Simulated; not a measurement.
# Li3VO4 (Pmn2_1): H_O, q = 0, part 2 of 2

Wanted: the geometry of H_O at charge 0 in Li3VO4 (Pmn2_1), and the states that it brings. We take a cell of 64 host atoms with 1 O taken out and 1 H put in.

Plane-wave PAW DFT, PBEsol; relaxation and single points of a defect supercell.

So far: Set-up; Relaxation, PBEsol.

**2. Relaxation, PBEsol (continued)**

Level of this step: plane-wave PAW DFT, PBEsol; relaxation of all atoms of a defect supercell.

The steps of the relaxation:

```
step  energy less that of the first step (eV)  largest force component (eV/Å)
   1                                   0.0000                          3.2625
   2                                  -0.7881                          1.4894
   3                                  -1.0399                          0.3984
   4                                  -1.0361                          0.6455
   5                                  -1.0995                          0.1347
   6                                  -1.1066                          0.0807
   7                                  -1.1077                          0.0524
   8                                  -1.1083                          0.0221
   9                                  -1.1084                          0.0047
```

Relaxation step 4 was tried and not accepted.

The atoms that moved most (Å, from the sites as typed, ahead of the random displacement, the mean shift of all atoms taken out):

```
atom      dx      dy      dz  length
Li16  -0.018   0.009   0.177   0.178
Li24   0.086   0.063  -0.049   0.117
 V32  -0.066   0.037   0.065   0.100
Li10  -0.014  -0.078  -0.048   0.093
 O47  -0.028  -0.071   0.007   0.076
 O56   0.047   0.054   0.010   0.073
Li19   0.004  -0.061   0.035   0.071
 Li1   0.041   0.014   0.032   0.054
```

The largest force component ends at 0.0047 eV/Å, within the tolerance of 0.02 eV/Å. The energy fell by 1.11 eV, counted from the randomly displaced start.

Neighbours of H52 at the end:

```
atom  distance (Å)
 V32         1.750
Li10         2.050
Li24         2.111
Li16         2.150
 O61         2.742
 O56         2.830
 O47         2.834
Li13         2.954
```

**3. Single point**

The relaxed structure is kept and the sampling changed to a 2×2×2 shifted mesh. This run also reports how far each state near the gap is spread, and the spin density at the nuclei.

The sampling is now a 2×2×2 shifted mesh.

File q0_M1.point/input.yaml:

```yaml
crystal:
  checkpoint: "../q0_M1.relax.run"
  host: checkpoint
basis:
  ecutwfc: 420
  xc_grid: 2
hamiltonian:
  xc: pbesol
kpoints:
  mp_grid: { grid: [2, 2, 2], shift: [0.5, 0.5, 0.5] }
magnetization:
  spin_polarized: true
  initial_magnetization: 1
  spin_locking: { lock_magnetization: hard }
scf:
  occupations: { method: fermi_dirac, width: 0.01 }
  max_iter: 80
output:
  forces: true
  eigenvalues: true
  charged_corrections:
    epsilon: [3.25, 3.13, 3.33]
    static_epsilon: [6.65, 6.29, 7.7]
    defect_position: [0.645313, 0.667659, 0.702467]
  eigenstates: { localisation: true }
  populations: true
  efg: {}
  band_densities: [{ bands: [v1, v1] }, { bands: [c1, c1] }]
  write_density: true
  write_potential: true
  volumetric_format: npy
checkpoint:
  read: "../q0_M1.relax.run"
  write: "../q0_M1.point.run"
  compress: false
  write_wavefunctions: false
  write_every: 100000
```

Command:

```sh
> dft run input.yaml --threads 4 --pin off --max-ram 7536MiB --backend cpu --events-out ev --progress --plain --runs-dir out
```

Numbers of over 12 decimals in the logs are rounded to 6 here.

Log:

```text
[...]
crystal.checkpoint: the structure is that of <dir>, a `relax` run, at its step 9: its result, under pbesol at a charge of 0 e; 64 atoms read, 0 with a starting moment; crystal.structure_sha256 for this input is
[...]
Crystal: 64 atoms, lattice volume = 670.475 Å³
Basis set: ecut = 420 eV, 13091 PW (Γ), exchange–correlation on 144×144×144 points (8 copies of the dense FFT grid, shifted against one another)
Bands: 246, of which v1, the nominal top of the filled ones, is band 182 counted from 1 (181 counted from 0)
Symmetry: 1 space group operations
[...]
k-points: 4 of 8 (time reversal used)
[...]
Stability of the state it starts from, as read at its close in the collinear treatment: not read negative (Ritz values of 1 − χ₀K, real part plus size of imaginary part, from 0.61 to 0.84, by its mixing steps under no symmetry); [...]
Starting moments: Σ|m| = 1 μB on 64 of 64 sites; this step starts from the density that it was given
[...]
iter 1 solved again at ethr=3.55e-7 eV; its pass at ethr=3.10e-3 eV (dr2=1.29e-3 eV) is discarded
[...]
SCF iter   9: F=-45425.546276 eV  HF=-45425.546276 eV  |F-HF|=7.73e-9  |Δ(HF+E_count)|=   1.79e-8  Δρ=9.14e-7 (↑8.76e-7 ↓9.14e-7)  dr2=2.07e-8  dr2_m=1.21e-9  M=1.000 μB ∫|m|=1.150 μB  ethr=2.75e-11  ⟨swp⟩=5.0  Hψ=8357  notcnv=0
SCF 1 converged in 9 iterations: F = -45425.546276 eV  dr2 = 2.07e-8
[...]
SCF converged after 9 iterations
[...]
Magnetization: 1.0000 μB (182.0000 up, 181.0000 down)
Absolute magnetization: 1.1525 μB (∫|ρ↑−ρ↓|, with the PAW one-centre terms)
[...]
Per-site moments (μB) at R_I (Å): [(0.00057917, 0.781664), (1.4310093244548244e-5, 0.801919), (5.362149011990335e-6, 0.799794), [... 61 left out ...]
Free energy (F): -45425.546276 eV
[...]
Internal energy: -45425.546275 eV  (E = F + TS)
E sigma→0 (E₀):  -45425.546276 eV
Entropy (-TS):   -0.000000 eV (-0.000 meV/atom)
Fermi energy:    6.876592 (↑ 6.876607, ↓ 5.103637) eV
[...]
--- Forces (eV/Å), atoms counted from 1 ---
  atom   1  Li     0.00341608     0.00136086     0.00322310
  atom   2  Li     0.00256627     0.00153946    -0.00038507
  [... 7 atoms left out ...]
  atom  10  Li     0.00251147    -0.00178957    -0.00026282
  [... 2 atoms left out ...]
  atom  13  Li    -0.01059825     0.00400729    -0.00445610
  [... 2 atoms left out ...]
  atom  16  Li     0.00018223    -0.00061034    -0.00297900
  [... 7 atoms left out ...]
  atom  24  Li     0.00005935     0.00318085     0.00064713
  [... 7 atoms left out ...]
  atom  32  V      0.00467788    -0.00590982    -0.03638032
  [... 11 atoms left out ...]
  atom  44  O     -0.00127182    -0.00426881     0.00451994
  [... 2 atoms left out ...]
  atom  47  O      0.00042468     0.00542689     0.00873945
  [... 4 atoms left out ...]
  atom  52  H     -0.00773385     0.00115904     0.01058853
  [... 3 atoms left out ...]
  atom  56  O     -0.00335433    -0.00376952     0.00211067
  [... 4 atoms left out ...]
  atom  61  O     -0.01702140     0.01363933     0.01744853
  [... 3 atoms left out ...]
  max |Σ_I F_I| component: 3.02e-5 eV/Å
--- PAW observables at the nuclei: V_zz in 10²¹ V/m², potentials from the cell's mean, atoms counted from 1 ---
  [... 18 lines on atoms farther from the defect left out ...]
  atom  10  Li V_zz =    +0.160753   η = 0.1611   by run symmetry: allowed
            electrostatic potential = -167.268093 V   contact ρ = 93.055948 e/Å³   contact ρ_s (e/Å³): all electrons +0.000708, valence +0.000720
  [... 4 lines on atoms farther from the defect left out ...]
  atom  13  Li V_zz =    -0.101016   η = 0.6176   by run symmetry: allowed
[...]
atom  16  Li V_zz =    +0.223067   η = 0.1731   by run symmetry: allowed
[...]
atom  24  Li V_zz =    +0.175155   η = 0.0896   by run symmetry: allowed
[...]
atom  32  V  V_zz =    -6.203215   η = 0.3850   by run symmetry: allowed
[...]
atom  44  O  V_zz =    +1.559110   η = 0.3749   by run symmetry: allowed
[...]
atom  47  O  V_zz =    +2.449777   η = 0.6915   by run symmetry: allowed
[...]
atom  52  H  V_zz =    +0.650127   η = 0.3023   by run symmetry: allowed
[...]
atom  56  O  V_zz =    +2.592428   η = 0.6004   by run symmetry: allowed
[...]
atom  61  O  V_zz =    +2.593055   η = 0.8690   by run symmetry: allowed
[...]
--- Band table (eV; the first three rows and the last of 8) ---
[...]
[... further k-points left out ...]
--- Löwdin populations: 64 sites ---
  site symbol       q [e]    m [muB]
     0     Li      2.2632     0.0007
     1     Li      2.2618     0.0001
  [... 7 atoms left out ...]
     9     Li      2.2714     0.0009
  [... 2 atoms left out ...]
    12     Li      2.2689    -0.0008
  [... 2 atoms left out ...]
    15     Li      2.2741     0.0061
  [... 7 atoms left out ...]
    23     Li      2.2678     0.0017
  [... 7 atoms left out ...]
    31      V     11.8595     0.8548
  [... 11 atoms left out ...]
    43      O      6.8306    -0.0001
  [... 2 atoms left out ...]
    46      O      6.8440    -0.0112
  [... 4 atoms left out ...]
    51      H      1.3622    -0.0163
  [... 3 atoms left out ...]
    55      O      6.8388    -0.0172
  [... 4 atoms left out ...]
    60      O      6.9184     0.0908
  [... 3 atoms left out ...]
  spilling = 0.006162 (of n_electrons = 363.000000)
--- Band densities, each state counted as filled ---
  window                                       electrons  max residual (eV)  cut levels
  bands: [v1, v1]                    1.000000 + 1.000000             9.0e-6           0
  bands: [c1, c1]                    1.000000 + 1.000000             1.8e-5           0
```

It took 2.4 min on 4 threads of Arm Neoverse V1, shared host; peak memory 3.6 GiB; 9.1 min of CPU time.

Under PBEsol at a 2×2×2 shifted mesh the largest force component on this structure is 0.05 eV/Å.

From eigenstates.tsv, first k-point; energies on the run's zero. The participation number counts the atoms that a state is spread over, of 64; bands count from 0.

```
spin  band  energy (eV)  occupation  participation  largest share on  share
down   175        2.837        1.00           29.2               O53   0.06
down   176        2.849        1.00           27.2               O33   0.06
down   177        2.861        1.00           24.1               O49   0.10
down   178        2.870        1.00           20.4               O43   0.12
down   179        2.924        1.00            6.8               O61   0.36
down   180        3.126        1.00            3.9               O61   0.45
down   181        7.091        0.00           11.0               V25   0.19
down   182        7.101        0.00           11.0               V27   0.18
down   183        7.105        0.00           10.3               V31   0.21
down   184        7.111        0.00            7.3               V31   0.31
down   185        7.162        0.00           12.0               V27   0.20
  up   176        2.846        1.00           28.3               O34   0.08
  up   177        2.854        1.00           27.8               O55   0.07
  up   178        2.862        1.00           20.8               O49   0.13
  up   179        2.873        1.00           17.2               O43   0.13
  up   180        3.106        1.00            4.2               O61   0.43
  up   181        6.740        1.00            2.5               V32   0.61
  up   182        7.016        0.00            4.7               V32   0.43
  up   183        7.094        0.00            8.7               V27   0.28
  up   184        7.095        0.00           10.0               V30   0.22
  up   185        7.105        0.00            5.8               V31   0.37
  up   186        7.120        0.00            9.9               V31   0.26
```

Under PBEsol at the first k-point of a 2×2×2 shifted mesh, the highest filled state is spin up, spread over 3 of 64 atoms, and the lowest empty one, 0.28 eV above it, is spin up, spread over 5 of 64 atoms.

Valence electrons by atom (Löwdin), nearest atoms first, with the excess over far atoms of the same element, which can also hold differences between inequivalent host sites (the log counts sites from 0):

```
atom  distance from the centre (Å)  electrons  excess
 H52                          0.02      1.362       -
 V32                          1.77     11.859   0.178
Li10                          2.04      2.271   0.010
Li24                          2.10      2.268   0.006
Li16                          2.16      2.274   0.013
 O61                          2.75      6.918   0.107
 O56                          2.85      6.839   0.028
 O47                          2.85      6.844   0.033
```

The largest moments in the atoms' spheres: V32 0.57, O61 0.07, O56 -0.02, V29 0.01, O47 -0.01, V26 0.01 μB.

Contact couplings A = (2/3) μ0 ge μB gN μN ρs / (2S h), for each element's most abundant magnetic isotope:

```
atom  isotope  distance from the centre (Å)  contact spin density (e/Å³)  A (MHz)
 V32      51V                          1.77                       -0.552    -96.3
 H52       1H                          0.02                      -0.0472    -31.2
 O64      17O                          3.15                        0.125    -11.3
Li16      7Li                          2.16                       0.0128      3.3
 O56      17O                          2.85                      -0.0346      3.1
 O47      17O                          2.85                      -0.0322      2.9
Li13      7Li                          2.95                       0.0107      2.7
Li12      7Li                          3.59                      0.00941      2.4
 Li5      7Li                          3.56                      0.00928      2.4
 V29      51V                          4.69                       0.0117      2.0
```

Spin density in the bc plane at fractional x = 0.645, through the centre, with atoms of Li and V and O and H within 0.45 Å of it.

Values in e/Å³, 13 rows by 16 columns, each cell a mean:
```
 0.00  0.00  0.00  0.00  0.00  0.00  0.00  0.00  0.00  0.00  0.00  0.00  0.00  0.00  0.00  0.00
 0.00  0.00  0.00  0.00  0.00  0.00  0.00  0.00  0.00  0.00  0.00  0.00  0.00  0.00  0.00  0.00
 0.00  0.00  0.00  0.00  0.00  0.00  0.00  0.00  0.01  0.01  0.00  0.00  0.00  0.00  0.00  0.00
 0.00  0.00  0.00  0.00  0.00  0.00  0.03  0.10  0.24  0.04 -0.01 -0.01  0.00  0.00  0.00  0.00
 0.00  0.00  0.00  0.00  0.00  0.00  0.12  0.49  0.38  0.03  0.00  0.00  0.00  0.00  0.00  0.00
 0.00  0.00  0.00  0.00  0.00  0.00  0.01  0.01  0.02  0.02  0.00  0.00  0.00  0.00  0.00  0.00
 0.00  0.00  0.00  0.00  0.00  0.00  0.00 -0.02 -0.01  0.00  0.00  0.00  0.00  0.00  0.00  0.00
 0.00  0.00  0.00  0.00  0.00  0.00 -0.01 -0.01  0.00  0.00  0.00  0.00  0.00  0.00  0.00  0.00
 0.00  0.00  0.00  0.00  0.00  0.00  0.00  0.00  0.00  0.00  0.00  0.00  0.00  0.00  0.00  0.00
 0.00  0.00  0.00  0.00  0.00  0.00  0.00  0.00  0.00  0.00  0.00  0.00  0.00  0.00  0.00  0.00
 0.00  0.00  0.00  0.00  0.00  0.00  0.00  0.00  0.00  0.00  0.00  0.00  0.00  0.00  0.00  0.00
 0.00  0.00  0.00  0.00  0.00  0.00  0.00  0.00  0.00  0.00  0.00  0.00  0.00  0.00  0.00  0.00
 0.00  0.00  0.00  0.00  0.00  0.00  0.00  0.00  0.00  0.00  0.00  0.00  0.00  0.00  0.00  0.00
```
Columns run along b (9.6 Å), rows up along c (9.6 Å). Atoms in or near the plane, at fractional coordinates: Li at (0.26, 0.83), Li at (0.76, 0.33), Li at (0.26, 0.42), Li at (0.76, 0.93), V at (0.00, 0.59), V at (0.50, 0.09), V at (0.00, 0.17), V at (0.50, 0.66), O at (0.44, 0.47), O at (0.94, 0.98), O at (0.17, 0.20), H at (0.67, 0.70).

Electrostatic potential energy in the bc plane at fractional x = 0.645, through the centre, with atoms of Li and V and O and H within 0.45 Å of it. With pseudopotentials it is smooth inside the atoms' cores, unlike the true potential.

Values in eV, 13 rows by 16 columns, each cell a mean:
```
  2   9   9   8   6   5   2   7   8   8   6  -9 -14   3 -18 -24
  9   9   9   5  -9  -5   7   9   9   9   5 -10  -9   6   7   7
  8   5  -1   4  -2   2   8   7   6   7   7   6   7   8   9   9
  0  -9 -13   7   9   8   2 -14 -16  -2 -12  -4   8   9   8   6
-26 -22   2   9   9   7 -10 -25 -24  -7   0   6   8   9   6  -9
-24 -14   5   9   9   7  -2 -18  -9   5   9   9   9   8  -6 -15
  3   6   7   4   2   6 -15 -28  -4   9   9   9   8   5 -13  -1
  9   9   5 -15 -18   3  -6 -11   6   9   9   6  -2   1   7   9
  8   8   6  -2  -1   7   9   9   9   9   7   3 -11  -3   7   9
 -7   1 -11 -10   8   9   9   8   7  -3 -15   4   6   7   6  -3
-25 -16 -27 -18   8   9   8   0 -14 -15  -3   8   9   7  -6 -25
-22  -2   3   7   9   9   4 -14 -27 -22   2   9   9   7  -6 -24
 -2   8   9   9   9   5 -18 -12 -10  -2   6   7   6   7  -7 -22
```
Columns run along b (9.6 Å; values clipped at the 3rd and 97th percentile), rows up along c (9.6 Å). Atoms in or near the plane, at fractional coordinates: Li at (0.26, 0.83), Li at (0.76, 0.33), Li at (0.26, 0.42), Li at (0.76, 0.93), V at (0.00, 0.59), V at (0.50, 0.09), V at (0.00, 0.17), V at (0.50, 0.66), O at (0.44, 0.47), O at (0.94, 0.98), O at (0.17, 0.20), H at (0.67, 0.70).

Valence density in the bc plane at fractional x = 0.645, through the centre, with atoms of Li and V and O and H within 0.45 Å of it. It is the smooth field of the valence electrons, not physical close to the nuclei.

Ten steps, logarithmic in the rise over the least value, from '0' (0 e/Å³) to '9' (11 e/Å³), each cell a mean:
```
520000002355421111134324788
310000001222110011268624676
100000134210000000266412333
001121255200000000011000110
013443222111110001110000000
135664210112222122321000000
245664100123566434531000001
565542100125898534431000012
886421000126998533210001125
886311000025776311100012346
664211000124553210000124665
322221000247874200000135664
111111331358874100000134543
000114773257753100000122221
000004773134431000003531100
000012420011110112224630000
101233210000001234422210111
323466420000012466531001222
765788631000013466531011247
985788520001135554310001379
974565310012368753100001479
642222101234578742100001357
421100001356666522110012456
531000002467542222110013688
```
Columns run along b (9.6 Å), rows up along c (9.6 Å). Atoms in or near the plane, at fractional coordinates: Li at (0.26, 0.83), Li at (0.76, 0.33), Li at (0.26, 0.42), Li at (0.76, 0.93), V at (0.00, 0.59), V at (0.50, 0.09), V at (0.00, 0.17), V at (0.50, 0.66), O at (0.44, 0.47), O at (0.94, 0.98), O at (0.17, 0.20), H at (0.67, 0.70).

**4. What came out**

* charge: 0
* total moment: 1.00 μB, locked in the input
* energy gained in the first finished relaxation of this state as set up: 1.11 eV, from the randomly displaced start
* largest displacement from the ideal sites: 0.18 Å
* neighbours of H52: V 1.75, Li 2.05, Li 2.11, Li 2.15, O 2.74, O 2.83, O 2.83 Å
* move of H52 off its site: 0.02 Å
* highest filled state at the first k-point: spin up, spread over 3 of 64 atoms
* lowest empty state at the first k-point: 0.28 eV above it, spin up, spread over 5 of 64 atoms
* largest moment in an atom's sphere: 0.57 μB on V32
* largest contact hyperfine coupling: -96 MHz (51V, V32)

At charge 0 the cell relaxes by 1.11 eV from its start (a figure that depends in part on that start) in its first finished relaxation; after the last one (PBEsol) atoms stand up to 0.18 Å from the ideal sites; at the first k-point the highest filled state is spread over 3 of 64 atoms and the lowest empty one lies 0.28 eV above it. place-levels (PBEsol) holds charge 0 at 1 μB, and puts (+1/0) at 3.19 eV and (0/−1) at 4.06 eV (with band filling) above the valence top, with a gap of 4.05 eV. The energy fell by 1.108 eV from the randomly displaced start; against the sites as typed, Li16 ends farthest off, by 0.18 Å, once the mean shift is taken out. What this leaves open: PBEsol makes the gap too small and tends to spread out bound carriers.

[Logs are printed without paths, hosts, clocks, repeated set-up lines and the standing remarks that a program may print on its own settings, such as how far it seeks lower states.]

[Hosts, paths, dates, database ids (printed as entryN), source tags and the programs' standing remarks are cut or masked in the printed files.]

[A defect's name tells the site on which it was built; relaxed atoms can leave that site.]

[For some hosts the program warned that the k-mesh of the response run may be too coarse for force constants and the static dielectric constant; such warnings are not shown here.]
